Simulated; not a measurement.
# Al2O3 (R-3c):H_i (+1), local modes and isotope shifts

Aim: the vibrational modes that H_i brings to Al2O3 (R-3c) at charge +1. Model: a cell of 80 host atoms with 1 H put in, relaxed beforehand.

Program: an electronic-structure code. Level of theory: plane-wave PAW DFT, PBE; finite-displacement force constants among the atoms nearest to a defect, the others at rest; PAW set soft_1. Results are calculated unless marked as measured.

## 1. Set-up

The cell holds 81 atoms: 32 Al, 48 O and 1 H. Its edges and angles: a = 10.361 Å, b = 10.361 Å, c = 10.361 Å, α = 55.3°, β = 55.3°, γ = 55.3°. It derives from Al2O3 (space group R-3c). Nearest the centre at fractional (0.526, 0.352, 0.449): O49 at 0.85 Å, Al2 at 1.10 Å, H81 at 1.28 Å, O18 at 2.15 Å, O20 at 2.22 Å, O47 at 2.25 Å, O26 at 2.26 Å, Al53 at 2.31 Å. The cell carries charge +1.

The cell's shortest repeat is 9.6 Å.

## 2. Vibrational modes, charge +1

Forces under small displacements give the force constants. A mode that lives on the defect needs only the atoms around it, at up to six displacements each.

The 6 atoms nearest to the defect's light atom are displaced in turn, the others stay at rest.

The input, phon.qp1/input.yaml:

```yaml
crystal:
  lattice:
    - [4.80788353, 2.77583285, 8.7484142]
    - [-4.80788353, 2.77583285, 8.7484142]
    - [0.0, -5.5516657, 8.7484142]
  atoms:
    - { symbol: Al, position: [0.32160407435, 0.32158849985, 0.32040824782] }
    - { symbol: Al, position: [0.41165959561, 0.43426874946, 0.41571307635] }
[... 3 atom lines left out ...]
    - { symbol: O, position: [0.47152821179, 0.12422031638, 0.27672646668] }
[... 4 atom lines left out ...]
    - { symbol: Al, position: [0.32311897043, 0.32313740817, 0.82120599563] }
[... 2 atom lines left out ...]
    - { symbol: Al, position: [0.17512988985, 0.17570928364, 0.67517032233] }
[... 1 atom line left out ...]
    - { symbol: O, position: [0.47497529256, 0.12450240836, 0.77347712028] }
[... 1 atom line left out ...]
    - { symbol: O, position: [0.37516438563, 0.2223923721, 0.52557735311] }
[... 1 atom line left out ...]
    - { symbol: O, position: [0.27969271582, 0.47098576583, 0.62027886193] }
    - { symbol: Al, position: [0.3235601361, 0.82377422651, 0.32245888071] }
[... 3 atom lines left out ...]
    - { symbol: O, position: [0.21616229429, 0.52928605244, 0.37366663337] }
    - { symbol: O, position: [0.46960452742, 0.6258178945, 0.27554566271] }
[... 2 atom lines left out ...]
    - { symbol: O, position: [0.12428500199, 0.77836420972, 0.47040479969] }
[... 3 atom lines left out ...]
    - { symbol: Al, position: [0.07005876276, 0.57541039605, 0.5739164934] }
    - { symbol: Al, position: [0.17740671577, 0.67582593971, 0.67306535083] }
[... 3 atom lines left out ...]
    - { symbol: O, position: [0.3762431914, 0.72052678461, 0.52645438605] }
[... 2 atom lines left out ...]
    - { symbol: Al, position: [0.83525994635, 0.32712838328, 0.31357606397] }
[... 2 atom lines left out ...]
    - { symbol: Al, position: [0.67568057937, 0.17652859589, 0.17528143968] }
    - { symbol: O, position: [0.71834229033, 0.0345026832, 0.37636566097] }
    - { symbol: O, position: [0.97107916269, 0.12622982105, 0.27657347557] }
    - { symbol: O, position: [0.52542676998, 0.3765180987, 0.21932006406] }
    - { symbol: O, position: [0.87419277995, 0.22194783079, 0.02705645425] }
    - { symbol: O, position: [0.61858904998, 0.30013989921, 0.46245710923] }
    - { symbol: O, position: [0.77898567888, 0.4719749052, 0.12258035696] }
[... 2 atom lines left out ...]
    - { symbol: Al, position: [0.56835863422, 0.06785708265, 0.57912589721] }
    - { symbol: Al, position: [0.6860536279, 0.16086473167, 0.68743381355] }
[... 2 atom lines left out ...]
    - { symbol: O, position: [0.53400583973, 0.37221131528, 0.70957890372] }
    - { symbol: O, position: [0.87444121861, 0.22066546454, 0.52672303868] }
[... 3 atom lines left out ...]
    - { symbol: Al, position: [0.9254375015, 0.92786091154, 0.42443885594] }
    - { symbol: Al, position: [0.57417357186, 0.5745498072, 0.07084065031] }
    - { symbol: Al, position: [0.67549584882, 0.6766603125, 0.17424476332] }
    - { symbol: O, position: [0.72296088205, 0.52860631877, 0.37275346869] }
[... 7 atom lines left out ...]
    - { symbol: Al, position: [0.57564045578, 0.57715045894, 0.57184131371] }
[... 3 atom lines left out ...]
    - { symbol: O, position: [0.52705805518, 0.87196099461, 0.72298578196] }
[... 2 atom lines left out ...]
    - { symbol: O, position: [0.7759893507, 0.9751593443, 0.6239446389] }
    - { symbol: H, position: [0.5707380441, 0.3737526804, 0.52510368868] }
  host:
    repeats: [2, 2, 2]
    atoms:
      - { symbol: Al, position: [0.64788771, 0.64788771, 0.64788771] }
      - { symbol: Al, position: [0.85211229, 0.85211229, 0.85211229] }
      # ... 8 more atoms of the perfect host
total_charge: 1
basis:
  ecutwfc: 420
  xc_grid: 2
hamiltonian:
  xc: pbe
  pseudopotentials: { kind: paw, paw: { folder: soft_1 } }
kpoints:
  mp_grid: { grid: [1, 1, 1] }
scf:
  occupations: { method: fermi_dirac, width: 0.01 }
  max_iter: 80
output: {}
checkpoint:
  read: "../qp1.relax_smeared.run"
  write: "../phon.qp1.run"
  compress: false
  write_wavefunctions: false
  write_every: 100000
phonons:
  supercell: [1, 1, 1]
  displaced_sites: [1, 48, 53, 56, 64, 80]
```

Command:

```
$ dft run input.yaml --threads 4 --pin off --max-ram 7536MiB --backend cpu --events-out ev --progress --plain --runs-dir out
```

Numbers of over 12 decimals in the logs are rounded to 6 here.

The program printed:

```text
[... repeated set-up lines and file paths are left out, and long positions are rounded to six places ...]
Engine: dft, aarch64-unknown-linux-gnu
Pseudopotentials: kind: paw
Pseudopotential: Al, paw, valence charge 3, recommended cutoff 420 eV (normal), soft_1/Al.paw
Pseudopotential: O, paw, valence charge 6, recommended cutoff 420 eV (normal), soft_1/O.paw
Pseudopotential: H, paw, valence charge 1, recommended cutoff 420 eV (normal), soft_1/H.paw
Functional definition: PBE
  parameter kappa = 0.804
  parameter beta = 0.066725
  exchange = pbe_x(kappa = kappa, mu = beta*pi^2/3)
  correlation = pbe_c(beta = beta)
Crystal: 81 atoms, lattice volume = 700.532 Å³
Basis set: ecut = 420 eV, 13721 PW (Γ), exchange–correlation on 144×144×144 points (8 copies of the dense FFT grid, shifted against one another)
Bands: 273, of which v1, the nominal top of the filled ones, is band 192 counted from 1 (191 counted from 0)
Symmetry: 1 space group operations
k-points: 1
Non-local potential: Al, projectors of the file, l = 0: 2, l = 1: 2, l = 2: 1
Non-local potential: O, projectors of the file, l = 0: 2, l = 1: 2, l = 2: 1
Non-local potential: H, projectors of the file, l = 0: 2, l = 1: 1
PAW form: soft (Blöchl's): semilocal exchange-correlation on the pseudo side does not see the compensation charge
PAW one-centre angular grid: Al, 110 points (default); XC on 64 Gauss nodes
PAW one-centre angular grid: O, 110 points (default); XC on 64 Gauss nodes
PAW one-centre angular grid: H, 110 points (default); XC on 64 Gauss nodes
Initial density: read from a saved state, or passed on in memory by an earlier SCF of this step, an earlier step, the calling program or the single point that the run made first
Initial wavefunctions: those read from a saved state, or passed on in memory by an earlier step or the calling program
Functional: x = pbe(κ = 0.804, μ = 0.219515), c = pbe(β = 0.066725)
iter 1 solved again at ethr=2.17e-12 eV; its pass at ethr=3.10e-3 eV (dr2=8.33e-9 eV) is discarded
SCF iter   1: F=—  HF=-44581.476317 eV  |F-HF|=—  |Δ(HF+E_count)|=         —  Δρ=1.21e-6  dr2=8.26e-9  ethr=2.17e-12  ⟨swp⟩=2.0  Hψ=759  notcnv=0
preconditioner: auto → Resta (q_TF=auto, 2.468 Å⁻¹)  ε∞=3.5  [insulator: Δε(μ)=5.793 eV  Ē_g=17.257 eV  σ=0.010 eV  W_gap=1.00  n_scr=174 (ndim 8)  ℏωp=27.5 eV  f_vac=0.000  D(μ)=0.00/eV (n_scr^D=0)  ε∞_Penn≈3.5]
SCF iter   2: F=—  HF=-44581.476317 eV  |F-HF|=—  |Δ(HF+E_count)|=   1.36e-9  Δρ=6.59e-7  dr2=2.77e-9  ethr=2.15e-12  ⟨swp⟩=3.0  Hψ=465  notcnv=0
SCF iter   3: F=—  HF=-44581.476317 eV  |F-HF|=—  |Δ(HF+E_count)|=   1.32e-9  Δρ=3.78e-7  dr2=7.91e-10  ethr=1.00e-12  ⟨swp⟩=2.0  Hψ=435  notcnv=0
SCF iter   4: F=-44581.476317 eV  HF=-44581.476317 eV  |F-HF|=0.00e0  |Δ(HF+E_count)|=  4.37e-11  Δρ=5.43e-8  dr2=1.32e-11  ethr=1.00e-12  ⟨swp⟩=3.0  Hψ=934  notcnv=0
SCF 1 converged in 4 iterations: F = -44581.476317 eV  dr2 = 1.32e-11
[...]
SCF 2 converged in 8 iterations: F = -44581.476251 eV  dr2 = 1.50e-12
[...]
SCF 3 converged in 5 iterations: F = -44581.476260 eV  dr2 = 1.28e-12
[...]
SCF 4 converged in 8 iterations: F = -44581.476256 eV  dr2 = 2.37e-12
[...]
SCF 5 converged in 5 iterations: F = -44581.476253 eV  dr2 = 5.33e-13
[...]
SCF 6 converged in 8 iterations: F = -44581.476241 eV  dr2 = 1.52e-12
[...]
SCF 7 converged in 5 iterations: F = -44581.476250 eV  dr2 = 6.04e-13
[...]
SCF 8 converged in 8 iterations: F = -44581.476260 eV  dr2 = 2.33e-12
[...]
SCF 9 converged in 5 iterations: F = -44581.476268 eV  dr2 = 1.03e-12
[...]
SCF 10 converged in 8 iterations: F = -44581.476279 eV  dr2 = 3.79e-12
[...]
SCF 11 converged in 5 iterations: F = -44581.476263 eV  dr2 = 1.37e-12
[...]
SCF 12 converged in 8 iterations: F = -44581.476274 eV  dr2 = 3.62e-12
[...]
SCF 13 converged in 5 iterations: F = -44581.476275 eV  dr2 = 1.21e-12
[...]
SCF 14 converged in 8 iterations: F = -44581.476268 eV  dr2 = 1.58e-12
[...]
SCF 33 converged in 5 iterations: F = -44581.476266 eV  dr2 = 1.09e-12
[...]
SCF 34 converged in 8 iterations: F = -44581.476257 eV  dr2 = 2.13e-12
[...]
SCF 35 converged in 5 iterations: F = -44581.476267 eV  dr2 = 9.64e-13
[...]
SCF 36 converged in 8 iterations: F = -44581.476266 eV  dr2 = 2.07e-12
[...]
SCF 37 converged in 5 iterations: F = -44581.476272 eV  dr2 = 1.14e-12
SCF converged after 4 iterations
Free energy (F): -44581.476317 eV
Harris-Foulkes:  -44581.476317 eV  (|F-HF|=0.00e0)
Internal energy: -44581.476317 eV  (E = F + TS)
E sigma→0 (E₀):  -44581.476317 eV
Fermi energy:    10.262409 eV
--- Per-component energies (eV) ---
  E_band       = 408.092597
  E_kinetic    = 9095.686068
  E_local      = -15937.286489  (includes V_loc(G=0)·N_el)
  E_nonlocal   = 2800.360753
  E_hartree    = 6054.188885
  E_xc         = -4727.063697
  E_vxc        = -5434.612729  (∫ρ·V_xc dr)
  E_paw        = -22857.046448  (= ΣΔE_a)
  E_vpaw       = -2224.469847  (= ΣTr[D̂ρ^β])
  E_aug_tail   = 0.037034  (compensation charges beyond the density's cutoff)
  E_ewald      = -19010.352425
  E_smearing   = -0.000000  (= −TS)
  E_closure    = 0.000000  (closes the sum)
  E_deformation_potential = 18.183677  (in the stress; not in F)
  Σ components = -44581.476317   (vs F -44581.476317, Δ=0.00e0)
--- Forces (eV/Å), atoms counted from 1 ---
  atom   1  Al     0.00034850     0.00039658    -0.00098798
  atom   2  Al    -0.00175091     0.00062604    -0.00174548
  [... 13 atoms left out ...]
  atom  16  O     -0.00139713    -0.00049827     0.00051220
  [... 1 atom left out ...]
  atom  18  O     -0.00042283     0.00019839     0.00079183
  [... 1 atom left out ...]
  atom  20  O      0.00007923     0.00085847    -0.00108418
  [... 5 atoms left out ...]
  atom  26  O      0.00014542    -0.00099316    -0.00025339
  [... 14 atoms left out ...]
  atom  41  Al    -0.00152160     0.00122621     0.00201645
  [... 5 atoms left out ...]
  atom  47  O      0.00007755    -0.00064608     0.00058977
  [... 1 atom left out ...]
  atom  49  O      0.00043224    -0.00258080    -0.00059681
  [... 3 atoms left out ...]
  atom  53  Al     0.00001023    -0.00173307    -0.00080731
  [... 27 atoms left out ...]
  atom  81  H     -0.00049222    -0.00205486     0.00059137
  max |Σ_I F_I| component: 1.42e-6 eV/Å
--- Band table (eV) ---
  k-point 0: bands = ["-12.4495", "-11.4956", "-10.7094", "-10.6370", [... 265 left out ...] "20.2428", "20.2741", "20.2974", "20.3501"]
--- Phonons: 36 displaced members + reference (amplitude 0.0025 Å, Σ member SCF iterations 234) ---
  symmetry images taken by strict's conditions (phonons.symmetry_images: auto; settled by no image being taken that strict refuses)
  force constants formed among 6 of 81 sites (Al 1, O 48, Al 53, O 56, O 64, H 80); the other 75 at rest. The modes move the named sites alone.
  the frequencies, the zero-point energy and the sums are of the block with the acoustic sum rule laid on its rows. Row sums over every site: 1.1e-4 eV/Å² at the most
  transpose residual: 3.2e-4 eV/Å²
  largest component of a force at the reference: 3.2e-3 eV/Å on a named site, 2.0e-3 eV/Å on a site at rest
  frequencies among the named sites at Γ of the cell (cm⁻¹): 337.65 366.69 379.27 383.47 419.17 436.39 442.69 454.45 460.17 474.16 510.61 534.59 576.52 606.28 626.27 913.20 1262.64 3024.76
  unstable modes among the named sites: 0
  frequencies as built, with no sum rule (cm⁻¹): 337.65 366.69 379.27 383.46 419.17 436.39 442.69 454.45 460.17 474.16 510.61 534.59 576.52 606.28 626.27 913.20 1262.64 3024.77
  zero-point energy: 0.756860 eV/cell   skipped modes (ω ≤ 0): 0
  not written: the harmonic force-constant file, the file of eigenvectors (these modes' are written with the force constants), the density of states and the dispersion, which are of every site
```

Wall time 2.1 min (4 threads of Arm Neoverse V2, shared host); peak memory 0.96 GiB.

In the SCF lines HF is the Harris–Foulkes energy and dr2 the Hartree energy of the density residual, in eV; the loop may stop once dr2 is under the threshold and the program's other checks hold. Hψ counts applications of the Hamiltonian.

Frequencies (cm⁻¹): 338, 367, 379, 383, 419, 436, 443, 454, 460, 474, 511, 535, 577, 606, 626, 913, 1263, 3025.

The highest modes, neighbours within 0.3 cm⁻¹ together, with the atoms that hold the largest share of the mass-weighted motion:

```tsv
mode (cm⁻¹)	modes	mostly on	share
3025	1	H81	0.94
1263	1	H81	0.96
913	1	H81	0.84
626	1	2 O atoms	0.90
606	1	3 O atoms	0.92
577	1	3 O atoms	0.51
535	1	O65	0.89
511	1	O57	0.74
474	1	3 O atoms	0.82
460	1	2 O atoms	0.59
454	1	Al2	0.81
443	1	2 Al atoms	0.83
```

Displacements in the mode at 3025 cm⁻¹, the longest set to 1:

```tsv
atom	x	y	z
H81	-0.61	-0.23	0.76
O49	0.04	0.02	-0.05
```

The same force constants with one atom's mass changed (harmonic; one of equivalent atoms and modes; a selection: the three modes with most weight on each atom were tried, and rows pass where the shift fits the atom's share). 0.113 u is the muon, whose zero-point motion makes the harmonic value poor.

```tsv
atom	mass (u)	new mass (u)	mode (cm⁻¹)	with the new mass (cm⁻¹)	old over new
H81	1.008	0.113	3025	8783	0.344
H81	1.008	0.113	1263	3710	0.340
H81	1.008	2.014	3025	2203	1.373
H81	1.008	2.014	1263	912	1.384
H81	1.008	2.014	913	711	1.285
H81	1.008	3.016	3025	1852	1.634
H81	1.008	3.016	1263	765	1.650
O57	15.999	17.999	626	616	1.017
O57	15.999	17.999	511	489	1.044
O49	15.999	17.999	474	460	1.031
O49	15.999	17.999	338	327	1.033
```

## 3. Results

```
atoms displaced      : 6
highest modes        : 3025, 1263, 913, 626 cm⁻¹
highest mode lies on : H81, share 0.94
```

In words: The highest mode among the displaced atoms lies at 3025 cm⁻¹, with a share of 0.94 on H81. More than 3 % above the host's highest zone-centre mode (863 cm⁻¹, from a linear-response run of the host's unit cell, which may be at another functional or a lower cutoff, so it is good to some per cent) lie 3025 cm⁻¹ (H81), 1263 cm⁻¹ (H81), 913 cm⁻¹ (H81). A mode above the host's spectrum can't spread into the crystal, and holding atoms can only lower the highest mode, so that one is local unless the host has higher modes off the zone centre. In the relaxed cell the nearest neighbours of H81 are O49 at 1.01 Å, O57 at 1.72 Å and Al54 at 2.05 Å. Deuterium moves the 3025 cm⁻¹ mode to 2203 cm⁻¹, a ratio of 1.373 against √2 = 1.414 for a hydrogen on a fixed wall. These values are harmonic: anharmonicity lowers a free stretch of hydrogen by some per cent, and for hydrogen in a short hydrogen bond or a bridge it is much larger. Limits: harmonic modes at zero temperature, the far atoms held, one cell of 81 atoms sampled at the zone centre, and PBE's own bond lengths, which move frequencies by a few per cent.

[Logs are printed without paths, hosts, clocks, repeated set-up lines and the standing remarks that a program may print on its own settings, such as how far it seeks lower states.]

[Hosts, paths, dates, database ids (printed as entryN), source tags and the programs' standing remarks are cut or masked in the printed files.]

[For some hosts the program warned that the k-mesh of the response run may be too coarse for force constants and the static dielectric constant; such warnings are not shown here.]
